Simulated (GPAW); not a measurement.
Planning a run of GPAW 26.7.0 on CdTe (F-43m). The input:

```python
import json
import numpy as np
from gpaw.mpi import world
from gpaw.response.g0w0 import G0W0

gw = G0W0('full.gpw',
    filename='gw',
    kpts=[0],
    bands=(3, 13),
    ecut=150,
    nbands=274,
    integrate_gamma='WS',
    ppa=True)
gw.calculate()
res = {mode: {k: v for k, v in r.items() if k != 'sigma_eskwn'}
       for mode, r in gw.all_results.items()}

if world.rank == 0:
    with open('result.json', 'w') as f:
        json.dump(res, f, default=lambda x: x.tolist())
```

The database entry behind the starting cell differs from later determinations by our own check (an axis about 1.1 % short against later determinations), so it need not match the best structure at ambient conditions.

```sh
mpirun -n 4 gpaw python run.py
```

The stored states that it reads are on a 4×4×4 mesh. Symmetry: F-43m, No. 216, cubic system. Conventional cell: a = 6.410 Å, b = 6.410 Å, c = 6.410 Å, α = 90.00°, β = 90.00°, γ = 90.00°. Nearest to Cd lie 4 Te at 2.78 Å. Nearest to Te lie 4 Cd at 2.78 Å. Farther neighbours and most contacts between anions are not listed.

Question: Estimate wall time and host memory on 4 MPI ranks of AMD EPYC 7571, shared host.

It took 6.4 min; on shared hardware allow 3.2 min to 13 min. Peak host memory was 1.4 GiB.

The screening grows as filled bands × empty bands × pairs of k points, times the square of the screening basis for the matrix.

[Paths, hosts, dates, memory and timing lines, banners, echoed tables and standing remarks are left out of the program output.]

[Logs are printed without paths, hosts, clocks, repeated set-up lines and the standing remarks that a program may print on its own settings, such as how far it seeks lower states.]

[Runs of the session that timed out or met a known fault of the program may be left out.]

[Hosts, paths, dates, database ids (printed as entryN), source tags and the programs' standing remarks are cut or masked in the printed files.]
